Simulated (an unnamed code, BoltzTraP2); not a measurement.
## How the level of theory moves the band edges of Bi2Se3

Aim: how much do the gap and the masses of Bi2Se3 depend on the level of theory, and what does each level cost?

Program: the unnamed code. Level of theory: DFT PBEsol, scalar-relativistic, plane waves, PAW, in the first sound run; inputs show where later runs differ. Results are calculated unless marked as measured.

**What experiment says.**

For Bi2Se3, rhombohedral alpha (bulk crystal), “Pressure-induced phase transition in Bi2Se3 at 3 GPa: electronic topological transition or not?” (2016, arxiv:1602.05854) quotes earlier work: band gap (bulk band gap, quoted from earlier experiment) about 0.35 eV [literature value quoted in passing; method, temperature and doping not given].

For Bi2Se3, rhombohedral tetradymite type (quoted from earlier work), “Nuclear magnetic resonance as a probe of electronic states of Bi2Se3” (2013, arxiv:1304.6768) quotes earlier work: effective mass (conduction electron effective mass from ARPES) 0.19 m0 [literature ARPES value used as input to the Pauli susceptibility; sample doping and …].

## 1. The structure

Symmetry: R-3m, No. 166, trigonal system. Conventional cell: a = 4.143 Å, b = 4.143 Å, c = 28.636 Å, α = 90.00°, β = 90.00°, γ = 120.00°. Nearest to Bi lie 6 Se at 2.85 to 3.07 Å. Se has 6 Bi at 3.07 Å nearest. Se has 3 Bi at 2.85 Å nearest. Farther neighbours and most contacts between anions are not listed.

## 2. Run at the given cell

The cell keeps its given size, so that the results do not carry the functional's error in volume. The ions relax in it.

Input file input.yaml:

```yaml
crystal:
  lattice:
    - [2.0715, 1.195981, 9.545333]
    - [-2.0715, 1.195981, 9.545333]
    - [0.0, -2.391962, 9.545333]
  atoms:
    - { symbol: Bi, position: [0.4008, 0.4008, 0.4008] }
    - { symbol: Bi, position: [0.5992, 0.5992, 0.5992] }
    - { symbol: Se, position: [1.0, 0.0, 0.0] }
    - { symbol: Se, position: [0.2117, 0.2117, 0.2117] }
    - { symbol: Se, position: [0.7883, 0.7883, 0.7883] }
kpoints:
  mp_grid: { grid: [12, 12, 12] }
hamiltonian:
  xc: pbesol
scf:
  occupations: { method: gaussian, width: 0.01 }
output:
  forces: true
  stress: true
  eigenvalues: true
  populations: true
  write_density: true
  write_potential: true
  elf: true
  volumetric_format: npy
relax:
  adjacent_minimum: "off"
  f_tol: 0.001
  max_steps: 60
```

The run is started by

```bash
dft run input.yaml --threads 4 --pin off --max-ram 16384MiB --backend cpu --events-out ev --progress --plain --runs-dir out
```

Numbers of over 12 decimals in the logs are rounded to 6 here.

What it wrote:

```text
[...]
- { symbol: Bi, position: [0.599908, 0.599908, 0.599908] }
    - { symbol: Se, position: [1.0, 0.0, 0.0] }
    - { symbol: Se, position: [0.212038, 0.212038, 0.212038] }
    - { symbol: Se, position: [0.787962, 0.787962, 0.787962] }
--- Löwdin populations: 5 sites ---
  site symbol       q [e]
     0     Bi     14.3750
     1     Bi     14.3750
     2     Se     16.4720
     3     Se     16.2966
     4     Se     16.2966
  spilling = 0.002369 (of n_electrons = 78.000000)
[key lines of the parts left out:]
SCF converged after 5 iterations
Free energy (F): -40758.513728 eV
Fermi energy:    8.989128 eV
P = ⅓ Tr σ = -0.2735 GPa (-2.735 kbar)
```

Elapsed: 71 s, on 4 threads of Arm Neoverse V2, shared host; peak memory 1.1 GiB.

Step by step:

| step | energy less that of the first step (eV) | largest force component (eV/Å) |
| --- | --- | --- |
| 1 | 0.0000 | 0.1517 |
| 2 | 0.0025 | 0.2258 |
| 3 | -0.0026 | 0.0022 |
| 4 | -0.0026 | 0.0004 |

Relaxation step 2 was tried and not accepted.

Forces are held to the 12 operations that the run works with; a distortion that breaks them can't arise in this run.

The atoms that moved most (Å):

| atom | dx | dy | dz | length |
| --- | --- | --- | --- | --- |
| Bi1 | 0.000 | 0.000 | -0.020 | 0.020 |
| Bi2 | 0.000 | 0.000 | 0.020 | 0.020 |
| Se4 | 0.000 | 0.000 | 0.010 | 0.010 |
| Se5 | 0.000 | 0.000 | -0.010 | 0.010 |

The relaxed structure:

```cif
data_structure
_symmetry_space_group_name_H-M 'P 1'
_symmetry_Int_Tables_number 1
_cell_length_a 9.8405
_cell_length_b 9.8405
_cell_length_c 9.8405
_cell_angle_alpha 24.304
_cell_angle_beta 24.304
_cell_angle_gamma 24.304
_cell_volume 141.89
loop_
_atom_site_label
_atom_site_type_symbol
_atom_site_fract_x
_atom_site_fract_y
_atom_site_fract_z
_atom_site_occupancy
Bi1 Bi 0.40009 0.40009 0.40009 1
Bi2 Bi 0.59991 0.59991 0.59991 1
Se3 Se 0.00000 0.00000 0.00000 1
Se4 Se 0.21204 0.21204 0.21204 1
Se5 Se 0.78796 0.78796 0.78796 1
```

This step gave:

* free energy: -40758.5137 eV
* pressure: -0.2735 GPa
* energy per atom: -8151.7027 eV
* volume per atom: 28.38 Å³
* VBM k: 0, 0, 0
* CBM k: 0, 0, 0
* gap on the ground-state mesh: 0.1272 eV
* direct gap on the ground-state mesh: 0.1272 eV

The relaxation ends 0.5 meV an atom lower, with a largest force component of 3.5e-4 eV/Å.

## 3. Effective masses

Central differences along 13 directions give the curvature at each extremum. Two step lengths are used, which the caption names.

Input file input.yaml:

```yaml
crystal:
  lattice:
    - [2.0714999284, 1.1959810413, 9.545333]
    - [-2.0714999284, 1.1959810413, 9.545333]
    - [0.0, -2.3919620826, 9.545333]
  atoms:
    - { symbol: Bi, position: [0.4000915469, 0.4000915469, 0.4000915469] }
    - { symbol: Bi, position: [0.5999084531, 0.5999084531, 0.5999084531] }
    - { symbol: Se, position: [1.0, 0.0, 0.0] }
    - { symbol: Se, position: [0.2120380909, 0.2120380909, 0.2120380909] }
    - { symbol: Se, position: [0.7879619091, 0.7879619091, 0.7879619091] }
kpoints:
  mp_grid: { grid: [12, 12, 12] }
hamiltonian:
  xc: pbesol
scf:
  occupations: { method: gaussian, width: 0.01 }
  n_extra_bands: 11
output:
  eigenvalues: true
  eigenstates:
    kpoints:
      - [0.0, 0.0, 0.0]
      - [0.002637516, -0.002637516, 0.0]
      - [0.00152277, 0.00152277, -0.003045541]
      - [0.012153495, 0.012153495, 0.012153495]
      - [0.002941766, -0.000788244, -0.002153522]
      - [0.000788244, -0.002941766, 0.002153522]
      - [0.010458824, 0.006728814, 0.008593819]
      - [-0.006728814, -0.010458824, -0.008593819]
      [... 257 more points cut here ...]
checkpoint:
  read: start.run
  write: ck
  compress: false
  write_wavefunctions: false
  write_every: 100000
```

What it wrote:

```text
Warning: checkpoint.read: basis.xc_grid differs: saved 2, current 1 (points along each axis for each point of the dense box; where the key is left out runs that use forces, runs that use the stress, dielectric runs by a finite field, finite-displacement phonons, runs of phonons.displacement_patterns under a GGA or a meta-GGA, phonons by method: dfpt, dielectric runs by the response, runs on support functions, runs on [...]
[...]
--- Band table (eV; the first three rows and the last of 189) ---
  k-point 0: bands = [... 35 lower, 7.1048, 7.7117, 7.7117, 8.9255, 9.0528, 10.2770, 10.2770, 11.0107, ... 7 higher]
  k-point 1: bands = [... 35 lower, 7.4283, 7.5829, 7.6782, 8.5068, 9.6355, 10.4889, 10.5165, 11.2761, ... 7 higher]
  k-point 2: bands = [... 35 lower, 7.6054, 7.6274, 7.8260, 8.2480, 10.2444, 10.6690, 10.9590, 11.0882, ... 7 higher]
  k-point 188: bands = [... 35 lower, 7.3821, 7.5198, 7.5198, 8.4252, 9.5250, 10.5777, 10.5777, 10.9276, ... 7 higher]
[key lines of the parts left out:]
SCF converged after 3 iterations
Free energy (F): -40758.513738 eV
Fermi energy:    8.989132 eV
```

It took 28 s on 4 threads; peak memory 1.1 GiB; 1.8 min of CPU time.

This step gave:

```yaml
gap: 0.1272 eV
least_direct_gap_at_the_extrema: 0.1272 eV
```

Principal masses from central differences at 0.008 and 0.03 1/Å; none where several bands meet, where no mass tensor could be fitted or where the gap at the point is too small for a parabola; further search points (duplicates, points on the flank of a listed extremum, points without a mass tensor) are left out. Band extrema:

```
      band             point      k1      k2      k3  valleys in the zone  degeneracy  E - E_VBM (eV)  direct gap there (eV)  m1 (m_e)  m2 (m_e)  m3 (m_e)  DOS mass of one valley (m_e)  conductivity mass (m_e)  non-parabolicity (1/eV)
conduction                 Γ       0       0       0                    1           1          0.1272                 0.1272    0.0873    0.0898    0.0898                         0.089                    0.089                      3.6
conduction  (0.18,0.18,0.48)  0.1823  0.1823  0.4849                    6           1          0.7584                  1.075     0.106     0.156     0.565                         0.211                    0.171                      1.2
conduction                 L       0       0    -0.5                    3           1          0.7912                  1.353    0.0963     0.156       3.9                         0.388                    0.176                     0.98
   valence                 Γ       0       0       0                    1           1               0                 0.1272    0.0869     0.151     0.151                         0.126                    0.121                      5.7
```

The refined gap is 0.127 eV, within a few meV of the value on the ground-state mesh. Spin–orbit coupling is left out, and with these heavy atoms it can move the edges and change the masses.

## 4. Self-consistent run, PBE with spin–orbit coupling

This step: DFT PBE, spin-orbit coupling, plane waves, PAW (unnamed code).

input.yaml, the sections that differ from step 3:

```yaml
hamiltonian:
  xc: pbe
  pseudopotentials: { kind: paw_fr }
scf:
  occupations: { method: gaussian, width: 0.01 }
output:
  forces: true
  stress: true
  eigenvalues: true
  populations: true
magnetization:
  noncollinear: true
  spin_orbit: true
# crystal, kpoints: as in step 3
# checkpoint: removed
```

What it wrote:

```text
[...]
non-collinear run that drives no moment, with spin-orbit: no starting moment large enough to seed its density (crystal.atoms[].spin), no starting occupations that ask for one, no magnetisation constraint and no magnetic field, so the semilocal B_xc is pinned to zero
Crystal: 5 atoms, lattice volume = 141.890 Å³
[...]
k-point 188: bands = [... 74 lower, 7.7454, 7.7454, 8.5424, 8.5424, 9.2711, 9.2711, 10.0299, 10.0299, ... 12 higher]
--- Löwdin populations: 5 sites ---
  site symbol       q [e]
     0     Bi     14.3952
     1     Bi     14.3952
     2     Se     16.4664
     3     Se     16.2841
     4     Se     16.2841
  spilling = 0.002244 (of n_electrons = 78.000000)
[key lines of the parts left out:]
SCF converged after 9 iterations
Magnetization: |M| = 0.0000 μB,  M = (+0.0000, +0.0000, +0.0000) μB
Free energy (F): -41285.981904 eV
Fermi energy:    8.919933 eV
P = ⅓ Tr σ = 2.9722 GPa (29.722 kbar)
```

Elapsed: 2.2 min, on 4 threads; peak memory 3.4 GiB.

Numbers from this step:

```yaml
free_energy: -41285.9819 eV
pressure: 2.972 GPa
energy_per_atom: -8257.1964 eV
vbm_k: 0.25, 0.3333, 0.3333
gap_on_the_ground_state_mesh: 0.2509 eV
direct_gap_on_the_ground_state_mesh: 0.3665 eV
```

For the gap on the ground-state mesh, step 3 gave 0.127 eV; this run, with PBE spin-orbit and other band count, gives 0.251 eV.

## 5. Effective masses, PBE with spin–orbit coupling

input.yaml, the sections that differ from step 4:

```yaml
scf:
  occupations: { method: gaussian, width: 0.01 }
  n_extra_bands: 22
output:
  eigenvalues: true
  eigenstates:
    kpoints:
      - [0.0, 0.0, 0.0]
      - [0.002637516, -0.002637516, 0.0]
      - [0.00152277, 0.00152277, -0.003045541]
      - [0.012153495, 0.012153495, 0.012153495]
      - [0.002941766, -0.000788244, -0.002153522]
      - [0.000788244, -0.002941766, 0.002153522]
      - [0.010458824, 0.006728814, 0.008593819]
      - [-0.006728814, -0.010458824, -0.008593819]
      [... 204 more points cut here ...]
checkpoint:
  read: start.run
  write: ck
  compress: false
  write_wavefunctions: false
  write_every: 100000
# crystal, kpoints, hamiltonian, magnetization: as in step 4
```

What it wrote:

```text
[...]
Crystal: 5 atoms, lattice volume = 141.890 Å³
Basis set: ecut = 420 eV, 2743 PW (Γ), FFT grids on a1−a3, a2−a3, a3
Bands: 100, of which v1, the nominal top of the filled ones, is band 78 counted from 1 (77 counted from 0)
Symmetry: 12 space group operations + 12 with time reversal
[...]
k-points: 189 of 1728
[...]
k-point 0: bands = [... 74 lower, 7.9290, 7.9290, 8.6785, 8.6785, 9.0450, 9.0450, 10.2582, 10.2582, ... 18 higher]
  k-point 1: bands = [... 74 lower, 7.8359, 7.8359, 8.5477, 8.5477, 9.3998, 9.3998, 10.1239, 10.1239, ... 18 higher]
  k-point 2: bands = [... 74 lower, 7.9767, 7.9767, 8.3703, 8.3703, 9.8811, 9.8811, 10.1852, 10.1852, ... 18 higher]
  k-point 188: bands = [... 74 lower, 7.7454, 7.7454, 8.5423, 8.5423, 9.2711, 9.2711, 10.0299, 10.0299, ... 18 higher]
[key lines of the parts left out:]
SCF converged after 3 iterations
Magnetization: |M| = 0.0000 μB,  M = (+0.0000, +0.0000, +0.0000) μB
Free energy (F): -41285.981928 eV
Fermi energy:    8.919901 eV
```

Run time: 5 min. Hardware: 4 threads; peak memory 3.5 GiB.

This step gave:

| Quantity | Value |
| --- | --- |
| gap | 0.2471 eV |
| valence splittings | 0.4717, 0.95 eV below the top, at the valence-band maximum |
| least direct gap at the extrema | 0.3665 eV |

Principal masses from central differences at 0.008 and 0.03 1/Å; none where several bands meet, where no mass tensor could be fitted or where the gap at the point is too small for a parabola. Band extrema:

| band | point | k1 | k2 | k3 | valleys in the zone | degeneracy | E - E_VBM (eV) | direct gap there (eV) | m1 (m_e) | m2 (m_e) | m3 (m_e) | DOS mass of one valley (m_e) | conductivity mass (m_e) | non-parabolicity (1/eV) |
| --- | --- | --- | --- | --- | --- | --- | --- | --- | --- | --- | --- | --- | --- | --- |
| conduction | Γ | 0 | 0 | 0 | 1 | 2 | 0.2471 | 0.3665 | 1.05 | 1.06 | 1.33 | 1.14 | 1.13 | - |
| conduction | (0,0.42,0.58) | 0 | 0.4188 | -0.4188 | 6 | 2 | 1.113 | 1.39 | 0.146 | 0.29 | 0.83 | 0.328 | 0.261 | - |
| valence | (0.28,0.38,0.38) | 0.2848 | 0.3756 | 0.3756 | 6 | 2 | 0 | 0.392 | 0.102 | 0.155 | 0.803 | 0.234 | 0.172 | 3.3 |
| valence | (0.24,0.24,0.49) | 0.239 | 0.239 | 0.4912 | 6 | 2 | -0.017 | 0.6652 | 0.141 | 0.164 | 1.22 | 0.305 | 0.214 | - |

The gap goes from 0.13 eV at the first level to 0.25 eV.

## 6. Ground state, BLYP

This step: DFT BLYP, scalar-relativistic, plane waves, PAW (unnamed code).

input.yaml, the sections that differ from step 5:

```yaml
hamiltonian:
  xc: blyp
scf:
  occupations: { method: gaussian, width: 0.01 }
output:
  forces: true
  stress: true
  eigenvalues: true
  populations: true
# crystal, kpoints: as in step 5
# magnetization: removed
# checkpoint: removed
```

What it wrote:

```text
[...]
Crystal: 5 atoms, lattice volume = 141.890 Å³
Basis set: ecut = 420 eV, 2743 PW (Γ), FFT grids on a1−a3, a2−a3, a3, exchange–correlation on 60×60×144 points (8 copies of the dense FFT grid, shifted against one another)
Bands: 47, of which v1, the nominal top of the filled ones, is band 39 counted from 1 (38 counted from 0)
Symmetry: 12 space group operations
[...]
k-point 2: bands = [... 35 lower, 8.1432, 8.1891, 8.3867, 8.7657, 10.8440, 11.2444, 11.4839, 11.6727, ... 4 higher]
  k-point 188: bands = [... 35 lower, 7.9606, 8.0709, 8.0709, 8.9967, 10.1533, 11.1196, 11.1196, 11.5193, ... 4 higher]
--- Löwdin populations: 5 sites ---
  site symbol       q [e]
     0     Bi     14.3407
     1     Bi     14.3407
     2     Se     16.5098
     3     Se     16.3195
     4     Se     16.3195
  spilling = 0.002178 (of n_electrons = 78.000000)
[key lines of the parts left out:]
SCF converged after 8 iterations
Free energy (F): -41292.722839 eV
Fermi energy:    9.596303 eV
P = ⅓ Tr σ = 6.3391 GPa (63.391 kbar)
```

Wall time 17 s (4 threads); peak memory 1.1 GiB; 65 s of CPU time.

Numbers from this step:

| Property | Result |
| --- | --- |
| free energy | -41292.7228 eV |
| pressure | 6.339 GPa |
| energy per atom | -8258.5446 eV |
| VBM k | 0, 0, 0 |
| gap on the ground-state mesh | 0.2576 eV |
| direct gap on the ground-state mesh | 0.2576 eV |

Between step 3 and this run (BLYP and other band count) the value for the gap on the ground-state mesh moves from 0.127 eV to 0.258 eV.

## 7. Curvature at the band edges, BLYP

Against step 3, at the same geometry, the functional changes.

input.yaml, the sections that differ from step 6:

```yaml
scf:
  occupations: { method: gaussian, width: 0.01 }
  n_extra_bands: 11
output:
  eigenvalues: true
  eigenstates:
    kpoints:
      - [0.0, 0.0, 0.0]
      - [0.002637516, -0.002637516, 0.0]
      - [0.00152277, 0.00152277, -0.003045541]
      - [0.012153495, 0.012153495, 0.012153495]
      - [0.002941766, -0.000788244, -0.002153522]
      - [0.000788244, -0.002941766, 0.002153522]
      - [0.010458824, 0.006728814, 0.008593819]
      - [-0.006728814, -0.010458824, -0.008593819]
      [... 257 more points cut here ...]
checkpoint:
  read: start.run
  write: ck
  compress: false
  write_wavefunctions: false
  write_every: 100000
# crystal, kpoints, hamiltonian: as in step 6
```

Total energies of two functionals don't compare.

What it wrote:

```text
[...]
Crystal: 5 atoms, lattice volume = 141.890 Å³
Basis set: ecut = 420 eV, 2743 PW (Γ), FFT grids on a1−a3, a2−a3, a3, exchange–correlation on 60×60×144 points (8 copies of the dense FFT grid, shifted against one another)
Bands: 50, of which v1, the nominal top of the filled ones, is band 39 counted from 1 (38 counted from 0)
Symmetry: 12 space group operations
[...]
k-points: 189 of 1728
[...]
--- Band table (eV; the first three rows and the last of 189) ---
  k-point 0: bands = [... 35 lower, 7.6492, 8.2629, 8.2629, 9.4675, 9.7251, 10.8268, 10.8268, 11.6117, ... 7 higher]
  k-point 1: bands = [... 35 lower, 7.9710, 8.1341, 8.2060, 9.0652, 10.2643, 11.0572, 11.0589, 11.8313, ... 7 higher]
  k-point 2: bands = [... 35 lower, 8.1432, 8.1891, 8.3867, 8.7657, 10.8440, 11.2444, 11.4839, 11.6727, ... 7 higher]
  k-point 188: bands = [... 35 lower, 7.9606, 8.0709, 8.0709, 8.9968, 10.1533, 11.1196, 11.1196, 11.5193, ... 7 higher]
[key lines of the parts left out:]
SCF converged after 2 iterations
Free energy (F): -41292.722839 eV
Fermi energy:    9.596324 eV
```

Wall time 25 s (4 threads); peak memory 1.1 GiB; 98 s of CPU time.

Numbers from this step:

| Quantity | Value |
| --- | --- |
| gap | 0.2576 eV |
| least direct gap at the extrema | 0.2576 eV |

Principal masses from central differences at 0.008 and 0.03 1/Å; none where several bands meet, where no mass tensor could be fitted or where the gap at the point is too small for a parabola; further search points (duplicates, points on the flank of a listed extremum, points without a mass tensor) are left out. Band extrema:

```csv
band,point,k1,k2,k3,valleys in the zone,degeneracy,E - E_VBM (eV),direct gap there (eV),m1 (m_e),m2 (m_e),m3 (m_e),DOS mass of one valley (m_e),conductivity mass (m_e),non-parabolicity (1/eV)
conduction,Γ,0,0,0,1,1,0.2576,0.2576,0.1,0.1,0.166,0.118,0.115,2.1
conduction,"(0.18,0.18,0.49)",0.1846,0.1846,0.4915,6,1,0.852,1.175,0.113,0.169,0.639,0.23,0.184,1.2
conduction,L,0,0,-0.5,3,1,0.8892,1.435,0.103,0.167,5.08,0.444,0.189,0.99
valence,Γ,0,0,0,1,1,0,0.2576,0.156,0.156,0.163,0.158,0.158,-
```

The gap goes from 0.13 eV at the first level to 0.26 eV.

## 8. Self-consistent run, r2SCAN

The same cell under r2SCAN, with the cutoff that its files recommend.

This step: DFT r2SCAN, scalar-relativistic, plane waves, PAW (unnamed code).

input.yaml, the sections that differ from step 7:

```yaml
hamiltonian:
  xc: r2scan
scf:
  occupations: { method: gaussian, width: 0.01 }
output:
  forces: true
  stress: true
  eigenvalues: true
  populations: true
# crystal, kpoints: as in step 7
# checkpoint: removed
```

What it wrote:

```text
[...]
Crystal: 5 atoms, lattice volume = 141.890 Å³
Basis set: ecut = 500 eV, 3587 PW (Γ), FFT grids on a1−a3, a2−a3, a3, exchange–correlation on 128×128×288 points (64 copies of the dense FFT grid, shifted against one another)
Bands: 47, of which v1, the nominal top of the filled ones, is band 39 counted from 1 (38 counted from 0)
Symmetry: 12 space group operations
[...]
k-point 2: bands = [... 35 lower, 7.4353, 7.5696, 7.7751, 8.1739, 10.4829, 10.9112, 11.1136, 11.3612, ... 4 higher]
  k-point 188: bands = [... 35 lower, 7.3546, 7.3546, 7.4350, 8.4764, 9.7498, 10.7287, 10.7287, 11.1974, ... 4 higher]
--- Löwdin populations: 5 sites ---
  site symbol       q [e]
     0     Bi     14.2852
     1     Bi     14.2852
     2     Se     16.5470
     3     Se     16.3468
     4     Se     16.3468
  spilling = 0.002423 (of n_electrons = 78.000000)
[key lines of the parts left out:]
SCF converged after 7 iterations
Free energy (F): -41258.596365 eV
Fermi energy:    9.149452 eV
P = ⅓ Tr σ = 1.4437 GPa (14.437 kbar)
```

The job ended after 34 s (4 threads; peak memory 1.5 GiB; 2.3 min of CPU time).

Numbers from this step:

```
free energy                         : -41258.5964 eV
pressure                            : 1.444 GPa
energy per atom                     : -8251.7193 eV
gap on the ground-state mesh        : 0.4768 eV
direct gap on the ground-state mesh : 0.4768 eV
```

Against step 6 (now r2SCAN and cutoff 500 eV), the gap on the ground-state mesh goes from 0.258 to 0.477 eV and the pressure goes from 6.34 GPa to 1.44 GPa.

(Continued in part 2 of 2.)

[Launcher and loader lines and one remark on files are left out of these logs.]

[Logs are printed without paths, hosts, clocks, repeated set-up lines and the standing remarks that a program may print on its own settings, such as how far it seeks lower states.]

[Hosts, paths, dates, database ids (printed as entryN), source tags and the programs' standing remarks are cut or masked in the printed files.]
